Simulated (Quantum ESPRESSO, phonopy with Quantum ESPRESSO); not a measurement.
# BAs (F-43m): thermal conductivity from displaced supercells, part 5 of 5

Aim: the lattice thermal conductivity of BAs, from forces on displaced supercells.

What experiment has found for this phase:
- thermal conductivity 1160 W/m/K near room temperature (given in “Boron isotope effect on the thermal conductivity of boron arsenide single crystals”, 2019, arxiv:1910.02152)
- thermal conductivity 1000 W/m/K near room temperature (given in “Thermal expansion coefficient and lattice anharmonicity of cubic boron arsenide”, 2019, arxiv:1903.01668)

Quantum ESPRESSO 7.5; DFT LDA, scalar-relativistic, plane waves, GBRV ultrasoft pseudopotentials.

So far. Step 4 (Ground state at this cell): On a basis chosen for the relaxed cell the pressure is 0.002 GPa, small enough for phonons. Step 5 (Zone-centre response): The Born charges sum to zero within 0.0044 e; the rest is removed before use. Acoustic frequencies in this log differ from zero by the error of the sum rule, which ph.x does not impose.

### 6. A displaced supercell

One atom (for the harmonic constants) or a pair of atoms (for the cubic ones) is moved by a few hundredths of an ångström; the forces on all atoms give a column of force constants. The threshold is tight because the forces are small.

System of this step: BAs. The cell holds 54 atoms: 27 B and 27 As. Cell: a = 10.072 Å, b = 10.072 Å, c = 10.072 Å, α = 60.0°, β = 60.0°, γ = 60.0°. It derives from BAs, repeated 3×3×3.

File disp-00001.in:

```
 &control
    calculation='scf',
    prefix='x',
    outdir='./tmp',
    pseudo_dir='./pseudo',
    tprnfor=.true.,
    disk_io='none',
 /
 &system
    ibrav=0,
    nat=54,
    ntyp=2,
    ecutwfc=40.0,
    ecutrho=240.0,
    occupations='fixed',
    nbnd=110,
 /
 &electrons
    conv_thr=1.0d-11,
    mixing_beta=0.7,
    electron_maxstep=100,
 /
ATOMIC_SPECIES
 B      10.8100  B.upf
 As     74.9216  As.upf
CELL_PARAMETERS angstrom
     0.000000000    7.122000000    7.122000000
     7.122000000    0.000000000    7.122000000
     7.122000000    7.122000000    0.000000000
ATOMIC_POSITIONS crystal
 B      0.001985697   0.000000000   0.000000000
 B      0.333333333   0.000000000   0.000000000
 B      0.666666667   0.000000000   0.000000000
 B      0.000000000   0.333333333   0.000000000
 B      0.333333333   0.333333333   0.000000000
 B      0.666666667   0.333333333   0.000000000
 B      0.000000000   0.666666667   0.000000000
 B      0.333333333   0.666666667   0.000000000
 B      0.666666667   0.666666667   0.000000000
 B      0.000000000   0.000000000   0.333333333
 B      0.333333333   0.000000000   0.333333333
 B      0.666666667   0.000000000   0.333333333
 B      0.000000000   0.333333333   0.333333333
 B      0.333333333   0.333333333   0.333333333
 B      0.666666667   0.333333333   0.333333333
 B      0.000000000   0.666666667   0.333333333
 B      0.333333333   0.666666667   0.333333333
 B      0.666666667   0.666666667   0.333333333
 B      0.000000000   0.000000000   0.666666667
 B      0.333333333   0.000000000   0.666666667
 B      0.666666667   0.000000000   0.666666667
 B      0.000000000   0.333333333   0.666666667
 B      0.333333333   0.333333333   0.666666667
 B      0.666666667   0.333333333   0.666666667
 B      0.000000000   0.666666667   0.666666667
 B      0.333333333   0.666666667   0.666666667
 B      0.666666667   0.666666667   0.666666667
 As     0.083333333   0.083333333   0.083333333
 As     0.416666667   0.083333333   0.083333333
 As     0.750000000   0.083333333   0.083333333
 As     0.083333333   0.416666667   0.083333333
 As     0.416666667   0.416666667   0.083333333
 As     0.750000000   0.416666667   0.083333333
 As     0.083333333   0.750000000   0.083333333
 As     0.416666667   0.750000000   0.083333333
 As     0.750000000   0.750000000   0.083333333
 As     0.083333333   0.083333333   0.416666667
 As     0.416666667   0.083333333   0.416666667
 As     0.750000000   0.083333333   0.416666667
 As     0.083333333   0.416666667   0.416666667
 As     0.416666667   0.416666667   0.416666667
 As     0.750000000   0.416666667   0.416666667
 As     0.083333333   0.750000000   0.416666667
 As     0.416666667   0.750000000   0.416666667
 As     0.750000000   0.750000000   0.416666667
 As     0.083333333   0.083333333   0.750000000
 As     0.416666667   0.083333333   0.750000000
 As     0.750000000   0.083333333   0.750000000
 As     0.083333333   0.416666667   0.750000000
 As     0.416666667   0.416666667   0.750000000
 As     0.750000000   0.416666667   0.750000000
 As     0.083333333   0.750000000   0.750000000
 As     0.416666667   0.750000000   0.750000000
 As     0.750000000   0.750000000   0.750000000
K_POINTS automatic
 3 3 3 0 0 0
```

On the command line:

```bash
$ OMP_NUM_THREADS=1 mpirun -n 4 pw.x -nk 4 -in disp-00001.in > disp-00001.out
```

What it wrote:

```text
[banner, memory and clock lines left out]
Program PWSCF v.7.5

     Message from routine setup:
     using ibrav=0 with symmetry is DISCOURAGED, use correct ibrav instead

     G-vector sticks info

     bravais-lattice index     =            0
     lattice parameter (alat)  =      19.0334  a.u.
     unit-cell volume          =    4875.6498 (a.u.)^3
     number of atoms/cell      =           54
     number of atomic types    =            2
     number of electrons       =       216.00
     number of Kohn-Sham states=          110
     kinetic-energy cutoff     =      40.0000  Ry
     charge density cutoff     =     240.0000  Ry
     scf convergence threshold =      1.0E-11
     mixing beta               =       0.7000
     number of iterations used =            8  plain     mixing
     Exchange-correlation= SLA  PZ   NOGX NOGC
                           (   1   1   0   0   0   0   0)

     celldm(1)=  19.033376  celldm(2)=   0.000000  celldm(3)=   0.000000
     celldm(4)=   0.000000  celldm(5)=   0.000000  celldm(6)=   0.000000

     crystal axes: (cart. coord. in units of alat)
               a(1) = (   0.000000   0.707107   0.707107 )
               a(2) = (   0.707107   0.000000   0.707107 )
               a(3) = (   0.707107   0.707107   0.000000 )

     reciprocal axes: (cart. coord. in units 2 pi/alat)
               b(1) = ( -0.707107  0.707107  0.707107 )
               b(2) = (  0.707107 -0.707107  0.707107 )
               b(3) = (  0.707107  0.707107 -0.707107 )

     PseudoPot. # 1 for B  read from file:
     ./pseudo/B.upf
     Pseudo is Ultrasoft + core correction, Zval =  3.0
     Using radial grid of  781 points,  4 beta functions with:
                l(1) =   0
                l(2) =   0
                l(3) =   1
                l(4) =   1
     Q(r) pseudized with  8 coefficients,  rinner =    1.100   1.100   1.100

     PseudoPot. # 2 for As read from file:
     ./pseudo/As.upf
     Pseudo is Ultrasoft + core correction, Zval =  5.0
     Using radial grid of  875 points,  6 beta functions with:
                l(1) =   0
                l(2) =   0
                l(3) =   1
                l(4) =   1
                l(5) =   2
                l(6) =   2
     Q(r) pseudized with  8 coefficients,  rinner =    1.300   1.300   1.300
                                                       1.300   1.300

     atomic species   valence    mass     pseudopotential
     B                 3.00    10.81000     B ( 1.00)
     As                5.00    74.92160     As( 1.00)

      2 Sym. Ops. (no inversion) found

   Cartesian axes

     site n.     atom                  positions (alat units)
         1        B      tau(   1) = (   0.0000000   0.0014041   0.0014041  )
         2        B      tau(   2) = (   0.0000000   0.2357023   0.2357023  )
         3        B      tau(   3) = (   0.0000000   0.4714045   0.4714045  )
         4        B      tau(   4) = (   0.2357023   0.0000000   0.2357023  )
         5        B      tau(   5) = (   0.2357023   0.2357023   0.4714045  )
         6        B      tau(   6) = (   0.2357023   0.4714045   0.7071068  )
         7        B      tau(   7) = (   0.4714045   0.0000000   0.4714045  )
         8        B      tau(   8) = (   0.4714045   0.2357023   0.7071068  )
         9        B      tau(   9) = (   0.4714045   0.4714045   0.9428090  )
        10        B      tau(  10) = (   0.2357023   0.2357023   0.0000000  )
[...]
23        B      tau(  23) = (   0.7071068   0.7071068   0.4714045  )
        24        B      tau(  24) = (   0.7071068   0.9428090   0.7071068  )
        25        B      tau(  25) = (   0.9428090   0.4714045   0.4714045  )
        26        B      tau(  26) = (   0.9428090   0.7071068   0.7071068  )
        27        B      tau(  27) = (   0.9428090   0.9428090   0.9428090  )
        28        As     tau(  28) = (   0.1178511   0.1178511   0.1178511  )
        29        As     tau(  29) = (   0.1178511   0.3535534   0.3535534  )
        30        As     tau(  30) = (   0.1178511   0.5892557   0.5892557  )
        31        As     tau(  31) = (   0.3535534   0.1178511   0.3535534  )
        32        As     tau(  32) = (   0.3535534   0.3535534   0.5892557  )
        33        As     tau(  33) = (   0.3535534   0.5892557   0.8249579  )
        34        As     tau(  34) = (   0.5892557   0.1178511   0.5892557  )
        35        As     tau(  35) = (   0.5892557   0.3535534   0.8249579  )
        36        As     tau(  36) = (   0.5892557   0.5892557   1.0606602  )
        37        As     tau(  37) = (   0.3535534   0.3535534   0.1178511  )
[...]
50        As     tau(  50) = (   0.8249579   0.8249579   0.5892557  )
        51        As     tau(  51) = (   0.8249579   1.0606602   0.8249579  )
        52        As     tau(  52) = (   1.0606602   0.5892557   0.5892557  )
        53        As     tau(  53) = (   1.0606602   0.8249579   0.8249579  )
        54        As     tau(  54) = (   1.0606602   1.0606602   1.0606602  )

     number of k points=    10
                       cart. coord. in units 2pi/alat
        k(    1) = (   0.0000000   0.0000000   0.0000000), wk =   0.0740741
        k(    2) = (   0.2357023   0.2357023  -0.2357023), wk =   0.2962963
[...]
Davidson diagonalization with overlap
     ethr =  4.88E-10,  avg # of iterations =  5.2

     total energy              =   -1247.19027323 Ry
     estimated scf accuracy    <       0.00000919 Ry

     iteration # 11     ecut=    40.00 Ry     beta= 0.70
     Davidson diagonalization with overlap
     ethr =  4.88E-10,  avg # of iterations =  5.1

     total energy              =   -1247.19027469 Ry
     estimated scf accuracy    <       0.00000015 Ry

     iteration # 12     ecut=    40.00 Ry     beta= 0.70
     Davidson diagonalization with overlap
     ethr =  6.88E-11,  avg # of iterations =  4.0

     total energy              =   -1247.19027467 Ry
     estimated scf accuracy    <       0.00000010 Ry

     iteration # 13     ecut=    40.00 Ry     beta= 0.70
     Davidson diagonalization with overlap
     ethr =  4.64E-11,  avg # of iterations =  3.3

     total energy              =   -1247.19027469 Ry
     estimated scf accuracy    <          3.4E-09 Ry

     iteration # 14     ecut=    40.00 Ry     beta= 0.70
     Davidson diagonalization with overlap
     ethr =  1.55E-12,  avg # of iterations =  6.3

     total energy              =   -1247.19027470 Ry
     estimated scf accuracy    <          3.0E-09 Ry

     iteration # 15     ecut=    40.00 Ry     beta= 0.70
     Davidson diagonalization with overlap
     ethr =  1.40E-12,  avg # of iterations =  2.0

     total energy              =   -1247.19027470 Ry
     estimated scf accuracy    <          5.6E-10 Ry

     iteration # 16     ecut=    40.00 Ry     beta= 0.70
     Davidson diagonalization with overlap
     ethr =  2.58E-13,  avg # of iterations =  3.9

     total energy              =   -1247.19027470 Ry
     estimated scf accuracy    <          4.3E-11 Ry

     iteration # 17     ecut=    40.00 Ry     beta= 0.70
     Davidson diagonalization with overlap
     ethr =  1.00E-13,  avg # of iterations =  3.8

     End of self-consistent calculation

          k = 0.0000 0.0000 0.0000 ( 20827 PWs)   bands (ev):

    -6.9463  -5.2108  -5.2046  -5.2039  -5.2039  -5.2039  -5.2039  -5.2032
    -5.1972  -4.5845  -4.5792  -4.5792  -4.5792  -4.5792  -4.5740  -3.0947
    -3.0840  -3.0835  -3.0829  -3.0828  -3.0825  -3.0825  -3.0822  -3.0821
    -3.0816  -3.0810  -3.0706   0.7435   0.7503   0.7510   0.7514   0.7518
     0.7525   0.7525   0.7533   0.7536   0.7541   0.7547   0.7614   1.7962
     1.7995   1.8023   1.8024   1.8024   1.8024   1.8051   1.8083   2.3930
     2.3939   2.3977   2.3985   2.3989   2.3993   2.3993   2.3997   2.4002
     2.4009   2.4046   2.4055   2.6749   2.6790   2.6799   2.6800   2.6808
     2.6852   5.0914   5.0984   5.0992   5.0997   5.1000   5.1000   5.1000
     5.1000   5.1003   5.1008   5.1015   5.1082   5.5065   5.5107   5.5141
[...]
7.1010   8.6107   8.6160   8.6214   9.8234   9.8277

          k = 0.2357 0.2357-0.2357 ( 20866 PWs)   bands (ev):

[...]
7.5967   7.6037   8.2448   8.2525  10.2079  10.2161

          k = 0.4714 0.0000-0.0000 ( 20831 PWs)   bands (ev):

[...]
7.6352   7.6376   7.6379   7.6400   9.7627  10.3554

          k =-0.0000-0.4714 0.4714 ( 20809 PWs)   bands (ev):

[...]
7.0081   7.2714   7.2716   8.2382  10.0960  11.0981

          k =-0.2357 0.2357 0.2357 ( 20866 PWs)   bands (ev):

[...]
7.5970   7.6011   8.2445   8.2489  10.2092  10.2131

          k = 0.2357 0.2357 0.2357 ( 20866 PWs)   bands (ev):

[...]
7.5993   7.6034   8.2482   8.2528  10.2107  10.2136

          k = 0.0000 0.4714-0.0000 ( 20831 PWs)   bands (ev):

[...]
7.6326   7.6372   7.6379   7.6448   9.7627  10.3554

          k = 0.0000-0.4714-0.4714 ( 20809 PWs)   bands (ev):

[...]
7.0082   7.2674   7.2756   8.2381  10.0962  11.0686

          k =-0.4714 0.0000-0.4714 ( 20809 PWs)   bands (ev):

[...]
7.0107   7.2676   7.2725   8.2415  10.0978  11.0961

          k = 0.4714 0.0000-0.4714 ( 20809 PWs)   bands (ev):

[...]
4.0989   4.3767   4.3792   4.3807   4.3835   4.5123   4.5151   4.5660
     4.5668   4.5676   4.5751   4.5909   4.7449   4.7459   4.7474   4.7493
     5.1634   5.1677   5.2958   5.2969   5.5169   5.5212   5.6126   5.6148
     5.7964   5.8016   5.8032   5.8043   5.8113   6.2879   6.2918   6.2931
     6.2951   6.4995   6.5043   6.6770   6.9156   6.9220   6.9413   6.9474
     7.0060   7.2703   7.2754   8.2348  10.0946  11.0739

     highest occupied, lowest unoccupied level (ev):     8.6214    9.7627

!    total energy              =   -1247.19027470 Ry
     estimated scf accuracy    <          9.0E-12 Ry

     The total energy is the sum of the following terms:
     one-electron contribution =     183.52465807 Ry
     hartree contribution      =      33.23306324 Ry
     xc contribution           =    -922.45922502 Ry
     ewald contribution        =    -541.48877099 Ry

     convergence has been achieved in  17 iterations

     Forces acting on atoms (cartesian axes, Ry/au):

     atom    1 type  1   force =    -0.00036129   -0.00950973   -0.00950973
     atom    2 type  1   force =     0.00022617    0.00031385    0.00031385
     atom    3 type  1   force =    -0.00022233    0.00029884    0.00029884
     atom    4 type  1   force =     0.00004978   -0.00022138    0.00003536
     atom    5 type  1   force =    -0.00000019    0.00003093    0.00003064
     atom    6 type  1   force =    -0.00004798    0.00003088   -0.00022126
     atom    7 type  1   force =     0.00027126   -0.00044756    0.00025708
     atom    8 type  1   force =    -0.00027513    0.00025772   -0.00044388
     atom    9 type  1   force =    -0.00000025    0.00003079    0.00003079
     atom   10 type  1   force =     0.00004978    0.00003536   -0.00022138
[...]
atom   50 type  2   force =     0.00000010   -0.00001347   -0.00001389
     atom   51 type  2   force =     0.00006204    0.00002089   -0.00001607
     atom   52 type  2   force =    -0.00008300   -0.00001356   -0.00001356
     atom   53 type  2   force =     0.00008185   -0.00001334   -0.00001334
     atom   54 type  2   force =     0.00000004   -0.00002396   -0.00002396

     Total force =     0.015893     Total SCF correction =     0.000002
     Message from routine punch:
     Nothing written, as per user request (disk_io='none')
```

The job ended after 22 min (4 MPI ranks of Arm Neoverse N1, shared host; 89 min of CPU time).

This step gave:

```yaml
gap_on_the_k_mesh: 1.141 eV
```

At this level the gap is 1.14 eV on the k-mesh of the self-consistent run, which can miss the band edges.

### 7. Harmonic constants from the forces

This step: DFT LDA, scalar-relativistic, plane waves, GBRV ultrasoft pseudopotentials (phonopy with Quantum ESPRESSO 4.10.0 / 7.5).

Wall time 24 min (8 threads).

This step gave:

```yaml
point_group: -43m
highest_frequency: 736.9 cm⁻¹
debye_temperature_from_the_second_moment: 936 K
lowest_frequency_on_the_path: 0 cm⁻¹
zero_point_energy: 0.1648 eV/cell
gamma_frequencies: 0, 0, 0, 702.1, 702.1, 702.1 cm⁻¹ (negative: imaginary)
```

Phonopy, LO-TO term from ph.x's tensors. Phonon branches along the path, in cm⁻¹:

```tsv
point	branch 1	branch 2	branch 3	branch 4	branch 5	branch 6
Γ	0	0	0	702	702	706
halfway	150	150	232	670	670	725
X	189	189	319	629	629	737
halfway	188	208	312	629	632	733
U	186	244	290	632	642	723
jump to K	186	244	290	632	642	723
halfway	132	171	237	676	682	711
Γ	0	0	0	702	702	706
halfway	110	110	225	688	688	710
L	138	138	311	674	674	710
halfway	174	215	293	649	661	714
W	214	250	274	628	646	718
halfway	202	212	304	628	636	729
X	189	189	319	629	629	737
```

The phonon branches as a text plot (rows in cm⁻¹):

```
    722 | ****************************  *************************
    691 |*****                  ****************
    660 |     ****         *****                ************
    629 |         **********                           **********
    599 |
    568 |
    537 |
    507 |
    476 |
    445 |
    415 |
    384 |
    353 |
    322 |          ******                        ***          ***
    292 |         *      **                    **   *****  ***
    261 |       **         *****             **         ***
    230 |     **        *** **  *           *          *   **
    200 |    *     ********   ** **                  ************
    169 |       ***        ******          *        ***
    138 |  ** **                *****    **  ********
    107 |    *                   **         *
     77 | ***                      ***  ****
     46 | *                          *  *
     15 |*                            **
         Γ           X  U|K            Γ         L        W     X
```

The modes has structure finer than the step of the table below, so its rows give means over 25 cm⁻¹, whole bins alone (the curve runs from -10 to 769 cm⁻¹). Peaks (cm⁻¹: height): As 186.0: 0.0236, 283.9: 0.0227, 671.0: 0.00309; B 661.2: 0.0346, 715.1: 0.0467.

Phonopy on the run's constants, 21x21x21 mesh, Gaussian sigma 5.6 cm⁻¹. The modes by wavenumber; means over each step; values in 1/cm⁻¹/cell:

```tsv
wavenumber (cm⁻¹)	As	B
25	1.2e-4	1.7e-5
50	5.2e-4	7.2e-5
75	0.00127	1.7e-4
100	0.00274	3.5e-4
125	0.00668	7.8e-4
150	0.0143	0.00151
175	0.0202	0.00182
200	0.0171	0.00127
225	0.0107	6.6e-4
250	0.00871	4.5e-4
275	0.0160	3.3e-4
300	0.0131	1.5e-4
325	9.1e-4	4.9e-6
350	6.0e-8	0
375	0	0
400	0	0
425	0	0
450	0	0
475	0	0
500	0	0
525	0	0
550	0	0
575	0	0
600	2.4e-7	8.9e-6
625	6.2e-4	0.0104
650	0.00202	0.0321
675	0.00261	0.0265
700	0.00123	0.0163
725	0.00109	0.0263
750	1.4e-5	8.8e-4
```

Harmonic. Thermo, by row:

```tsv
T (K)	F_vib (meV/atom)	S (J/mol-atom/K)	C_V (J/mol-atom/K)
0	82.41	0	0
50	82.34	0.561	1.789
100	81.4	3.291	6.447
150	78.85	6.568	9.798
200	74.61	9.78	12.61
250	68.74	12.86	15.01
300	61.31	15.78	16.95
350	52.42	18.51	18.46
400	42.16	21.05	19.63
450	30.63	23.42	20.53
500	17.92	25.62	21.24
550	4.1	27.67	21.8
600	-10.74	29.59	22.24
650	-26.54	31.38	22.6
700	-43.25	33.07	22.9
750	-60.8	34.66	23.14
800	-79.15	36.16	23.34
850	-98.26	37.58	23.52
900	-118.1	38.93	23.66
950	-138.6	40.21	23.79
1000	-159.8	41.43	23.89
```

No LO-TO term. Modes at Γ, with each element's share of the kinetic energy:

```tsv
mode	frequency (cm⁻¹)	symmetry	B %	As %
1	0.0	T2	13	87
2	0.0	T2	13	87
3	0.0	T2	13	87
4	702.1	T2	87	13
5	702.1	T2	87	13
6	702.1	T2	87	13
```

Displacements in mode 5 (702.1 cm⁻¹), the largest set to 1:
```
B1   0.00 -0.50  1.00
As2  0.00  0.07 -0.14
```

No mode is imaginary beyond numerical noise along the path.

The time given is that of the 2 pw.x runs on displaced cells behind this step.

### 8. Results

| Item | Value |
| --- | --- |
| κ at 300 K | not obtained |

In words: The third-order batch did not finish on sound settings.

[Logs are printed without paths, hosts, clocks, repeated set-up lines and the standing remarks that a program may print on its own settings, such as how far it seeks lower states.]

[Hosts, paths, dates, database ids (printed as entryN), source tags and the programs' standing remarks are cut or masked in the printed files.]

[A step with changed settings may run another functional than the one named; its input shows which.]

[Of the runs on displaced cells, only some may be shown.]
